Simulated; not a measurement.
Planning a GW calculation on SiO2 (Quartz).

```yaml
crystal:
  lattice:
    - [4.91580, 0.00000, 0.00000]
    - [-2.45790, 4.25721, 0.00000]
    - [0.00000, 0.00000, 5.40910]
  atoms:
    - { symbol: Si, position: [0.53030, 0.00000, 0.33333] }
    - { symbol: Si, position: [0.00000, 0.53030, 0.66667] }
    - { symbol: Si, position: [0.46970, 0.46970, 0.00000] }
    - { symbol: O, position: [0.14620, 0.41420, 0.88100] }
    - { symbol: O, position: [0.58580, 0.73200, 0.21433] }
    - { symbol: O, position: [0.26800, 0.85380, 0.54767] }
    - { symbol: O, position: [0.41420, 0.14620, 0.11900] }
    - { symbol: O, position: [0.73200, 0.58580, 0.78567] }
    - { symbol: O, position: [0.85380, 0.26800, 0.45233] }
```

The cell and positions come from the Crystallography Open Database and are kept as given unless a step says otherwise.

Runs so far (start PBE, PAW set soft_1 files, 6×6×2 mesh). Times are wall times on 1 × NVIDIA H100 80GB HBM3 (shared by 3 runs) with 4 threads of AMD EPYC 7R13 (Zen 3), shared host, good to a factor of about two.

| bands summed | cutoff (eV) | gap on the mesh (eV) | time |
| --- | --- | --- | --- |
| 114 | 50 | 8.709 | 7.8 s |
| 281 | 100 | 8.780 | 14 s |
| 496 | 150 | 8.952 | 21 s |

What should the next rung give, with 862 bands and screening to 220 eV, and where is the limit?

The error falls about as one over the bands when the cutoff rises with them. A line through the two highest rungs given predicts 9.048 eV; the run gave 9.058 eV, close to it. The two highest rungs put the limit near 9.201 eV, the pair below near 9.177 eV; their difference is a rough measure of what is unsettled in bands and cutoff; the mesh is a separate error.

Gaps are over the mesh's points; an edge off the mesh would be missed. Limits: not at the basis limit; coarse k mesh.

[Paths, hosts, dates, memory and timing lines, banners, echoed tables and standing remarks are left out of the program output.]

[Logs are printed without paths, hosts, clocks, repeated set-up lines and the standing remarks that a program may print on its own settings, such as how far it seeks lower states.]

[Runs of the session that timed out or met a known fault of the program may be left out.]

[Cells called generated may have been cut or substituted from an entry of the Crystallography Open Database or the Materials Project.]

[Hosts, paths, dates, database ids (printed as entryN), source tags and the programs' standing remarks are cut or masked in the printed files.]
